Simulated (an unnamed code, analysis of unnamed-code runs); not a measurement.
## Preparing SrCl2 (Fm-3m) as a host crystal

Before any defect goes in: SrCl2 (Fm-3m) at rest, and how it screens a charge.

Program: the unnamed code. Level of theory: plane-wave PAW DFPT, PBE; dielectric tensors, Born charges and zone-centre modes of the host, in the first sound run; inputs show where later runs differ. Results are calculated unless marked as measured.

## Step 1: The starting structure

The structure is cubic, space group Fm-3m (No. 225). The conventional cell has a = 7.039 Å, b = 7.039 Å, c = 7.039 Å, α = 90.00°, β = 90.00°, γ = 90.00°. Sr has 8 Cl at 3.05 Å nearest. Nearest to Cl lie 4 Sr at 3.05 Å. Farther neighbours and most contacts between anions are not listed.

## Step 2: Dielectric tensors of the host

The response to a uniform electric field gives the electronic dielectric tensor.

eps/input.yaml reads:

```yaml
crystal:
  lattice:
    - [0.0, 3.5193863336, 3.5193863336]
    - [3.5193863336, 0.0, 3.5193863336]
    - [3.5193863336, 3.5193863336, 0.0]
  atoms:
    - { symbol: Sr, position: [0.0, 0.0, 0.0] }
    - { symbol: Cl, position: [0.75, 0.75, 0.75] }
    - { symbol: Cl, position: [0.25, 0.25, 0.25] }
basis:
  ecutwfc: 420
hamiltonian:
  xc: pbe
kpoints:
  mp_grid: { grid: [6, 6, 6] }
scf:
  occupations: { method: fixed }
  max_iter: 100
phonons:
  method: dfpt
  dielectric: true
  rigid_motions: translations
```

The run is started by

```
$ dft run input.yaml --threads 4 --pin off --max-ram 7536MiB --backend cpu --events-out ev --progress --plain --runs-dir out
```

Numbers of over 12 decimals in the logs are rounded to 6 here.

The log of the run:

```text
[... repeated set-up lines and file paths are left out, and long positions are rounded to six places ...]
Engine: dft, x86_64-unknown-linux-gnu
Pseudopotentials: kind: paw
Pseudopotential: Sr, paw, valence charge 10, recommended cutoff 420 eV (normal), Sr.paw
Pseudopotential: Cl, paw, valence charge 7, recommended cutoff 420 eV (normal), Cl.paw
Functional definition: PBE
  parameter kappa = 0.804
  parameter beta = 0.066725
  exchange = pbe_x(kappa = kappa, mu = beta*pi^2/3)
  correlation = pbe_c(beta = beta)
Crystal: 3 atoms, lattice volume = 87.183 Å³
Basis set: ecut = 420 eV, 1687 PW (Γ), exchange–correlation on 72×72×72 points (8 copies of the dense FFT grid, shifted against one another)
Bands: 16, of which v1, the nominal top of the filled ones, is band 12 counted from 1 (11 counted from 0)
Symmetry: 48 space group operations
k-points: 46 of 216 (irreducible under 4 space group operations, time reversal used)
Non-local potential: Sr, projectors of the file, l = 0: 3, l = 1: 2, l = 2: 2
Non-local potential: Cl, projectors of the file, l = 0: 2, l = 1: 2, l = 2: 2
PAW form: soft (Blöchl's): semilocal exchange-correlation on the pseudo side does not see the compensation charge
PAW one-centre angular grid: Sr, 110 points (default); XC on 64 Gauss nodes
PAW one-centre angular grid: Cl, 110 points (default); XC on 64 Gauss nodes
Initial density: superposition of atomic densities (neutral atoms: chi_scale 0, normalization atom), corrected by the library's trained network
Initial wavefunctions: pseudopotential atomic-orbital guess
Functional: x = pbe(κ = 0.804, μ = 0.219515), c = pbe(β = 0.066725)
SCF iter   1: F=—  HF=-5710.730567 eV  |F-HF|=—  |Δ(HF+E_count)|=         —  Δρ=3.72e-4  dr2=9.30e-5  ethr=1.77e-3  ⟨swp⟩=6.7  Hψ=4403  notcnv=0  defer=71
preconditioner: auto → none  [insulator: Δε(μ)=5.239 eV  Ē_g=14.011 eV  n_scr=14 (ndim 8)  ℏωp=18.7 eV  f_vac=0.095  ε∞_Penn≈2.8]
SCF iter   2: F=—  HF=-5710.731938 eV  |F-HF|=—  |Δ(HF+E_count)|=   1.37e-3  Δρ=2.08e-4  dr2=2.52e-5  ethr=3.88e-7  ⟨swp⟩=3.0  Hψ=2296  notcnv=0  defer=89
SCF iter   3: F=—  HF=-5710.731954 eV  |F-HF|=—  |Δ(HF+E_count)|=   1.66e-5  Δρ=1.14e-4  dr2=4.28e-6  ethr=1.05e-7  ⟨swp⟩=2.0  Hψ=1048  notcnv=0  defer=75
SCF iter   4: F=—  HF=-5710.731990 eV  |F-HF|=—  |Δ(HF+E_count)|=   3.54e-5  Δρ=3.08e-5  dr2=9.25e-7  ethr=1.79e-8  ⟨swp⟩=2.0  Hψ=1293  notcnv=0  defer=67
SCF iter   5: F=—  HF=-5710.731985 eV  |F-HF|=—  |Δ(HF+E_count)|=   4.99e-6  Δρ=1.53e-5  dr2=2.16e-7  ethr=3.85e-9  ⟨swp⟩=2.4  Hψ=1114  notcnv=0  defer=13
SCF iter   6: F=—  HF=-5710.731985 eV  |F-HF|=—  |Δ(HF+E_count)|=   2.26e-8  Δρ=6.32e-6  dr2=3.44e-8  ethr=8.99e-10  ⟨swp⟩=2.5  Hψ=1070  notcnv=0  defer=13
SCF iter   7: F=—  HF=-5710.731985 eV  |F-HF|=—  |Δ(HF+E_count)|=   3.58e-9  Δρ=7.62e-7  dr2=5.46e-10  ethr=1.43e-10  ⟨swp⟩=2.0  Hψ=1063  notcnv=0  defer=13
SCF iter   8: F=-5710.731985 eV  HF=-5710.731985 eV  |F-HF|=1.36e-11  |Δ(HF+E_count)|=  2.18e-11  Δρ=2.26e-7  dr2=3.65e-11  ethr=1.00e-12  ⟨swp⟩=10.9  Hψ=5638  notcnv=0
SCF 1 converged in 8 iterations: F = -5710.731985 eV  dr2 = 3.65e-11
  greatest PAW one-centre occupation: 0.986 electrons in one spin orbital (limit 2), on the Sr atom at site 0 (counted from 0), in its partial waves of l = 0
NSCF: frozen V_eff on 2 k-points
DFPT response loops at Γ: preconditioner auto → none (the input reference at scf.mixing.eps_inf says where Resta's filter doesn't serve); β = 0.50; Broyden in place of MSR1
SCF converged after 8 iterations
Free energy (F): -5710.731985 eV
Harris-Foulkes:  -5710.731985 eV  (|F-HF|=1.36e-11)
Internal energy: -5710.731985 eV  (E = F + TS)
E sigma→0 (E₀):  -5710.731985 eV
Fermi energy:    2.850469 eV
--- Per-component energies (eV) ---
  E_band       = -152.783320
  E_kinetic    = 567.732301
  E_local      = -1198.091364  (includes V_loc(G=0)·N_el)
  E_nonlocal   = 258.723548
  E_hartree    = 330.471922
  E_xc         = -388.743037
  E_vxc        = -407.565409  (∫ρ·V_xc dr)
  E_paw        = -4013.334939  (= ΣΔE_a)
  E_vpaw       = -34.526550  (= ΣTr[D̂ρ^β])
  E_aug_tail   = 0.000179  (compensation charges beyond the density's cutoff)
  E_ewald      = -1267.490596
  E_smearing   = -0.000000  (= −TS)
  E_closure    = -0.000000  (closes the sum)
  Σ components = -5710.731985   (vs F -5710.731985, Δ=0.00e0)
--- Band table (eV; the first three rows and the last of 46) ---
  k-point 0: bands = ["-30.0619", "-12.0459", "-12.0459", "-12.0459", [... 8 left out ...] "8.0906", "8.9599", "8.9599", "11.7791"]
  k-point 1: bands = ["-30.0612", "-12.1199", "-12.0490", "-12.0490", [... 8 left out ...] "8.6717", "9.1544", "9.1544", "10.7981"]
  [... further k-points left out ...]
--- Phonons (Γ-DFPT): 2 representative perturbations + reference, on 46 of 216 k-points (Σ response iterations 6) ---
  k mesh reduced under 4 symmetry operations, with k and −k counted as one. Each operation leaves every solved perturbation unchanged. A smaller set is not considered because the run solves the response to a homogeneous field
  ASR residual: 5.598e-4 → 0.000e0 eV/Å²; symmetrization residual: 7.392e-7 eV/Å²
  ASR residual per site (eV/Å²): 5.60e-4 2.41e-4 2.41e-4
  Γ frequencies (cm⁻¹): 0.00 0.00 0.00 126.11 126.11 126.11 171.21 171.21 171.21
  ε∞ (high-frequency dielectric tensor):
        2.879090    -0.000000     0.000000
        0.000000     2.879090     0.000000
       -0.000000     0.000000     2.879090
  ε⁰ (static dielectric tensor: ions relaxed, cell fixed):
        8.524765     0.000000     0.000000
        0.000000     8.524765    -0.000000
        0.000000    -0.000000     8.524765
  ε⁰ − ε∞ (ionic part):
        5.645675     0.000000     0.000000
        0.000000     5.645675    -0.000000
        0.000000    -0.000000     5.645675
  softest optical mode at Γ: 126.11 cm⁻¹; the repairs (sum rule, projections) moved no ω² at Γ by more than (1.38 cm⁻¹)²
  Born effective charges Z* (e; rows j = field, columns β = displacement):
    site 0:
         2.49688   -0.00000   -0.00000
         0.00000    2.49688    0.00000
         0.00000   -0.00000    2.49688
    site 1:
        -1.24844    0.00000   -0.00000
        -0.00000   -1.24844   -0.00000
         0.00000    0.00000   -1.24844
    site 2:
        -1.24844    0.00000    0.00000
        -0.00000   -1.24844   -0.00000
         0.00000    0.00000   -1.24844
  Z* charge neutrality: 2.679e-5 e pre-enforcement
  k-mesh period / interband length: 29.9 Å / 1.27 Å = 23.56 at k = (0.0000, 0.0000, 0.0000), direct gap 5.564 eV — 14 or more, which is no proof of convergence
  optical modes at Γ without the LO–TO term, one row a degenerate level:
      ω (cm⁻¹)  modes    IR ((D/Å)²/amu)
        126.11      3            11.0106
        171.21      3             0.0000
  optical modes at Γ + LO–TO along q̂ = [1.0000, 0.0000, 0.0000]:
      ω (cm⁻¹)  modes    IR ((D/Å)²/amu)
        126.11      2             7.3404
        171.21      3             0.0000
        217.00      1             3.6702
  optical modes at Γ + LO–TO along q̂ = [0.0000, 1.0000, 0.0000]:
      ω (cm⁻¹)  modes    IR ((D/Å)²/amu)
        126.11      2             7.3404
        171.21      3             0.0000
        217.00      1             3.6702
  optical modes at Γ + LO–TO along q̂ = [0.0000, 0.0000, 1.0000]:
      ω (cm⁻¹)  modes    IR ((D/Å)²/amu)
        126.11      2             7.3404
        171.21      3             0.0000
        217.00      1             3.6702
```

Run time: 4.6 s. Hardware: 4 threads of Intel Xeon 6975P-C (Granite Rapids), shared host; peak memory 0.7 GiB.

The column dr2 measures how far the density is from self-consistency, as an energy; F and HF (Harris–Foulkes) agree once it is small.

Electronic dielectric tensor:

```
2.88 0.00 0.00
0.00 2.88 0.00
0.00 0.00 2.88
```

Static dielectric tensor:

```
8.52 0.00 0.00
0.00 8.52 0.00
0.00 0.00 8.52
```

The electronic dielectric tensor is isotropic, 2.88. The static dielectric tensor is isotropic, 8.52.

## Step 3: Primitive cell on a dense mesh

A dense mesh gives the host's converged energy, against which the supercell's sampling is tested.

This step: plane-wave PAW DFT, PBE; single point of the host's primitive cell on a dense mesh (unnamed code).

dense/input.yaml reads:

```yaml
crystal:
  lattice:
    - [0.0, 3.5193863336, 3.5193863336]
    - [3.5193863336, 0.0, 3.5193863336]
    - [3.5193863336, 3.5193863336, 0.0]
  atoms:
    - { symbol: Sr, position: [0.0, 0.0, 0.0] }
    - { symbol: Cl, position: [0.75, 0.75, 0.75] }
    - { symbol: Cl, position: [0.25, 0.25, 0.25] }
basis:
  ecutwfc: 420
  xc_grid: 2
hamiltonian:
  xc: pbe
kpoints:
  mp_grid: { grid: [7, 7, 7] }
scf:
  occupations: { method: fermi_dirac, width: 0.01 }
  max_iter: 80
```

The log of the run:

```text
[...]
Crystal: 3 atoms, lattice volume = 87.183 Å³
Basis set: ecut = 420 eV, 1687 PW (Γ), exchange–correlation on 72×72×72 points (8 copies of the dense FFT grid, shifted against one another)
Bands: 16, of which v1, the nominal top of the filled ones, is band 12 counted from 1 (11 counted from 0)
Symmetry: 48 space group operations
[...]
k-points: 20 of 343
[...]
SCF iter   1: F=—  HF=-5710.730654 eV  |F-HF|=—  |Δ(HF+E_count)|=         —  Δρ=3.58e-4  dr2=7.89e-5  ethr=1.77e-3  ⟨swp⟩=9.8  Hψ=2357  notcnv=0
[...]
SCF iter   6: F=-5710.731983 eV  HF=-5710.731983 eV  |F-HF|=3.44e-9  |Δ(HF+E_count)|=   2.78e-9  Δρ=4.18e-6  dr2=1.30e-8  ethr=3.84e-10  ⟨swp⟩=1.0  Hψ=881  notcnv=0
SCF 1 converged in 6 iterations: F = -5710.731983 eV  dr2 = 1.30e-8
[...]
SCF converged after 6 iterations
Free energy (F): -5710.731983 eV
[...]
Internal energy: -5710.731983 eV  (E = F + TS)
E sigma→0 (E₀):  -5710.731983 eV
Fermi energy:    5.466660 eV
[...]
```

Elapsed: 0.28 s, on 4 threads; peak memory 0.44 GiB.

## Step 4: Self-consistent run

This step: plane-wave PAW DFT, PBE; single point of the defect-free supercell, a test of its k-points (unnamed code).

System of this step: SrCl2 (Fm-3m). The cell holds 48 atoms: 16 Sr and 32 Cl. Its edges and angles: a = 12.192 Å, b = 12.192 Å, c = 12.192 Å, α = 109.5°, β = 109.5°, γ = 109.5°.

pristine.sampling/input.yaml reads:

```yaml
crystal:
  lattice:
    - [-7.0387726672, 7.0387726672, 7.0387726672]
    - [7.0387726672, -7.0387726672, 7.0387726672]
    - [7.0387726672, 7.0387726672, -7.0387726672]
  atoms:
    - { symbol: Sr, position: [0.0, 0.0, 0.0] }
    - { symbol: Sr, position: [0.0, 0.25, 0.75] }
    - { symbol: Sr, position: [0.0, 0.5, 0.5] }
    - { symbol: Sr, position: [0.0, 0.75, 0.25] }
    - { symbol: Sr, position: [0.25, 0.0, 0.75] }
    - { symbol: Sr, position: [0.25, 0.25, 0.5] }
    - { symbol: Sr, position: [0.25, 0.5, 0.25] }
    - { symbol: Sr, position: [0.25, 0.75, 0.0] }
    - { symbol: Sr, position: [0.5, 0.0, 0.5] }
    - { symbol: Sr, position: [0.5, 0.25, 0.25] }
    - { symbol: Sr, position: [0.5, 0.5, 0.0] }
    - { symbol: Sr, position: [0.5, 0.75, 0.75] }
    - { symbol: Sr, position: [0.75, 0.0, 0.25] }
    - { symbol: Sr, position: [0.75, 0.25, 0.0] }
    - { symbol: Sr, position: [0.75, 0.5, 0.75] }
    - { symbol: Sr, position: [0.75, 0.75, 0.5] }
    - { symbol: Cl, position: [0.0, 0.0, 0.25] }
    - { symbol: Cl, position: [0.0, 0.25, 0.0] }
    - { symbol: Cl, position: [0.0, 0.5, 0.75] }
    - { symbol: Cl, position: [0.0, 0.75, 0.5] }
    - { symbol: Cl, position: [0.25, 0.0, 0.0] }
    - { symbol: Cl, position: [0.25, 0.25, 0.75] }
    - { symbol: Cl, position: [0.25, 0.5, 0.5] }
    - { symbol: Cl, position: [0.25, 0.75, 0.25] }
    - { symbol: Cl, position: [0.5, 0.0, 0.75] }
    - { symbol: Cl, position: [0.5, 0.25, 0.5] }
    - { symbol: Cl, position: [0.5, 0.5, 0.25] }
    - { symbol: Cl, position: [0.5, 0.75, 0.0] }
    - { symbol: Cl, position: [0.75, 0.0, 0.5] }
    - { symbol: Cl, position: [0.75, 0.25, 0.25] }
    - { symbol: Cl, position: [0.75, 0.5, 0.0] }
    - { symbol: Cl, position: [0.75, 0.75, 0.75] }
    - { symbol: Cl, position: [0.0, 0.0, 0.75] }
    - { symbol: Cl, position: [0.0, 0.25, 0.5] }
    - { symbol: Cl, position: [0.0, 0.5, 0.25] }
    - { symbol: Cl, position: [0.0, 0.75, 0.0] }
    - { symbol: Cl, position: [0.25, 0.0, 0.5] }
    - { symbol: Cl, position: [0.25, 0.25, 0.25] }
    - { symbol: Cl, position: [0.25, 0.5, 0.0] }
    - { symbol: Cl, position: [0.25, 0.75, 0.75] }
    - { symbol: Cl, position: [0.5, 0.0, 0.25] }
    - { symbol: Cl, position: [0.5, 0.25, 0.0] }
    - { symbol: Cl, position: [0.5, 0.5, 0.75] }
    - { symbol: Cl, position: [0.5, 0.75, 0.5] }
    - { symbol: Cl, position: [0.75, 0.0, 0.0] }
    - { symbol: Cl, position: [0.75, 0.25, 0.75] }
    - { symbol: Cl, position: [0.75, 0.5, 0.5] }
    - { symbol: Cl, position: [0.75, 0.75, 0.25] }
basis:
  ecutwfc: 420
  xc_grid: 2
hamiltonian:
  xc: pbe
kpoints:
  mp_grid: { grid: [1, 1, 1] }
scf:
  occupations: { method: fermi_dirac, width: 0.01 }
  max_iter: 80
```

The log of the run:

```text
[...]
Crystal: 48 atoms, lattice volume = 1394.925 Å³
Basis set: ecut = 420 eV, 27211 PW (Γ), exchange–correlation on 180×180×180 points (8 copies of the dense FFT grid, shifted against one another)
Bands: 240, of which v1, the nominal top of the filled ones, is band 192 counted from 1 (191 counted from 0)
Symmetry: 768 space group operations
[...]
k-points: 1
[...]
SCF iter   1: F=—  HF=-91371.508679 eV  |F-HF|=—  |Δ(HF+E_count)|=         —  Δρ=3.16e-4  dr2=9.13e-4  ethr=1.77e-3  ⟨swp⟩=14.0  Hψ=1561  notcnv=0  defer=4
[...]
SCF iter   3: F=—  HF=-91371.518441 eV  |F-HF|=—  |Δ(HF+E_count)|=   3.08e-4  Δρ=1.11e-4  dr2=1.08e-4  ethr=7.93e-8  ⟨swp⟩=2.0  Hψ=296  notcnv=0  defer=26
automatic band count: iteration 3 solves 222 bands in place of 240: the levels show a gap, and the empty bands left out lie too high to hold charge; the band table lists the bands solved (type scf.n_extra_bands for more)
SCF iter   4: F=—  HF=-91371.518944 eV  |F-HF|=—  |Δ(HF+E_count)|=   5.03e-4  Δρ=1.67e-5  dr2=5.82e-6  ethr=2.81e-8  ⟨swp⟩=2.0  Hψ=376  notcnv=0  defer=26
[...]
SCF iter   6: F=-91371.518945 eV  HF=-91371.518945 eV  |F-HF|=2.41e-8  |Δ(HF+E_count)|=   3.96e-9  Δρ=1.50e-6  dr2=5.14e-8  ethr=2.02e-10  ⟨swp⟩=1.0  Hψ=546  notcnv=0
SCF 1 converged in 6 iterations: F = -91371.518945 eV  dr2 = 5.14e-8
[...]
SCF converged after 6 iterations
Free energy (F): -91371.518945 eV
[...]
Internal energy: -91371.518945 eV  (E = F + TS)
E sigma→0 (E₀):  -91371.518945 eV
Fermi energy:    5.481272 eV
[...]
```

Run time: 2.7 s. Hardware: 4 threads; peak memory 1.5 GiB; 9.8 s of CPU time.

This step gave:

| Quantity | Value |
| --- | --- |
| energy over dense mesh | 0.004016 eV/atom |

## Step 5: Defect free supercell relaxed from its symmetric sites

This cell, the one that will hold the defects, is built from the relaxed host. Symmetry fixes every atom, so this run gives the energy of the symmetric cell at the supercell's k-points, the reference for the test of stability.

This step: plane-wave PAW DFT, PBE; relaxation of the defect-free supercell from its symmetric sites (unnamed code).

pristine.symmetric/input.yaml, as its differences from pristine.sampling/input.yaml of step 4:

```diff
@@ -64 +64,12 @@
   max_iter: 80
+output:
+  forces: true
+relax:
+  f_tol: 0.01
+  max_steps: 60
+  escape_saddle: false
+checkpoint:
+  write: "../pristine.symmetric.run"
+  compress: false
+  write_wavefunctions: false
+  write_every: 100000
```

The log of the run:

```text
[...]
Crystal: 48 atoms, lattice volume = 1394.925 Å³
Basis set: ecut = 420 eV, 27211 PW (Γ), exchange–correlation on 180×180×180 points (8 copies of the dense FFT grid, shifted against one another)
Bands: 240, of which v1, the nominal top of the filled ones, is band 192 counted from 1 (191 counted from 0)
Symmetry: 768 space group operations
[...]
k-points: 1
[...]
SCF iter   1: F=—  HF=-91371.508742 eV  |F-HF|=—  |Δ(HF+E_count)|=         —  Δρ=3.16e-4  dr2=9.14e-4  ethr=1.77e-3  ⟨swp⟩=14.0  Hψ=1561  notcnv=0  defer=4
[...]
SCF iter   6: F=-91371.518945 eV  HF=-91371.518945 eV  |F-HF|=2.05e-8  |Δ(HF+E_count)|=   3.50e-8  Δρ=1.46e-6  dr2=4.73e-8  ethr=2.60e-11  ⟨swp⟩=3.0  Hψ=932  notcnv=0
SCF 1 converged in 6 iterations: F = -91371.518945 eV  dr2 = 4.73e-8
[...]
relax step   1: F+E_penalty+E_count = -91371.51894539 eV  Δ(F+E_penalty+E_count) = +0.000e0 eV  max|allowed force component| = 3.019e-24 eV/Å  Δτ_max = 0.0000 Å  (6 SCF iters, accepted)
SCF converged after 6 iterations
Free energy (F): -91371.518945 eV
[...]
Internal energy: -91371.518945 eV  (E = F + TS)
E sigma→0 (E₀):  -91371.518945 eV
Fermi energy:    5.481271 eV
[...]
--- Relaxed structure (1 steps of the walk, 1 accepted, 0 SCFs on fresh bases) ---
  F+E_penalty+E_count = -91371.51894539 eV   max|allowed force component| = 3.019e-24 eV/Å
  atoms:
    - { symbol: Sr, position: [0.0, 0.0, 0.0] }
    - { symbol: Sr, position: [0.0, 0.250000, 0.750000] }
    - { symbol: Sr, position: [0.0, 0.500000, 0.500000] }
    - { symbol: Sr, position: [0.0, 0.750000, 0.250000] }
    - { symbol: Sr, position: [0.250000, 0.0, 0.750000] }
    - { symbol: Sr, position: [0.250000, 0.250000, 0.500000] }
    - { symbol: Sr, position: [0.250000, 0.500000, 0.250000] }
    - { symbol: Sr, position: [0.250000, 0.750000, 0.0] }
    - { symbol: Sr, position: [0.500000, 0.0, 0.500000] }
    - { symbol: Sr, position: [0.500000, 0.250000, 0.250000] }
    - { symbol: Sr, position: [0.500000, 0.500000, 0.0] }
    - { symbol: Sr, position: [0.500000, 0.750000, 0.750000] }
    - { symbol: Sr, position: [0.750000, 0.0, 0.250000] }
    - { symbol: Sr, position: [0.750000, 0.250000, 0.0] }
    - { symbol: Sr, position: [0.750000, 0.500000, 0.750000] }
    - { symbol: Sr, position: [0.750000, 0.750000, 0.500000] }
    - { symbol: Cl, position: [0.0, 0.0, 0.250000] }
    - { symbol: Cl, position: [0.0, 0.250000, 0.0] }
    - { symbol: Cl, position: [0.0, 0.500000, 0.750000] }
    - { symbol: Cl, position: [0.0, 0.750000, 0.500000] }
    - { symbol: Cl, position: [0.250000, 0.0, 0.0] }
    - { symbol: Cl, position: [0.25, 0.25, 0.750000] }
    - { symbol: Cl, position: [0.250000, 0.500000, 0.500000] }
    - { symbol: Cl, position: [0.25, 0.750000, 0.25] }
    - { symbol: Cl, position: [0.500000, 0.0, 0.750000] }
    - { symbol: Cl, position: [0.500000, 0.250000, 0.500000] }
    - { symbol: Cl, position: [0.500000, 0.500000, 0.250000] }
    - { symbol: Cl, position: [0.500000, 0.750000, 0.0] }
    - { symbol: Cl, position: [0.750000, 0.0, 0.500000] }
    - { symbol: Cl, position: [0.750000, 0.25, 0.25] }
    - { symbol: Cl, position: [0.750000, 0.500000, 0.0] }
    - { symbol: Cl, position: [0.750000, 0.750000, 0.750000] }
    - { symbol: Cl, position: [0.0, 0.0, 0.750000] }
    - { symbol: Cl, position: [0.0, 0.25, 0.500000] }
    - { symbol: Cl, position: [0.0, 0.500000, 0.25] }
    - { symbol: Cl, position: [0.0, 0.750000, 0.0] }
    - { symbol: Cl, position: [0.25, 0.0, 0.500000] }
    - { symbol: Cl, position: [0.250000, 0.250000, 0.250000] }
    - { symbol: Cl, position: [0.25, 0.500000, 0.0] }
    - { symbol: Cl, position: [0.250000, 0.750000, 0.750000] }
    - { symbol: Cl, position: [0.500000, 0.0, 0.25] }
    - { symbol: Cl, position: [0.500000, 0.25, 0.0] }
    - { symbol: Cl, position: [0.500000, 0.500000, 0.750000] }
    - { symbol: Cl, position: [0.500000, 0.750000, 0.500000] }
    - { symbol: Cl, position: [0.750000, 0.0, 0.0] }
    - { symbol: Cl, position: [0.750000, 0.250000, 0.750000] }
    - { symbol: Cl, position: [0.750000, 0.500000, 0.500000] }
    - { symbol: Cl, position: [0.750000, 0.750000, 0.250000] }
```

The job ended after 3 s (4 threads; peak memory 1.5 GiB).

The forces vanish from the start, and no atom moves.

[end of part 1 of 2]

[Logs are printed without paths, hosts, clocks, repeated set-up lines and the standing remarks that a program may print on its own settings, such as how far it seeks lower states.]

[Hosts, paths, dates, database ids (printed as entryN), source tags and the programs' standing remarks are cut or masked in the printed files.]

[Runs of the host that timed out are not shown.]

[For some hosts the program warned that the k-mesh of the response run may be too coarse for force constants and the static dielectric constant; such warnings are not always shown.]
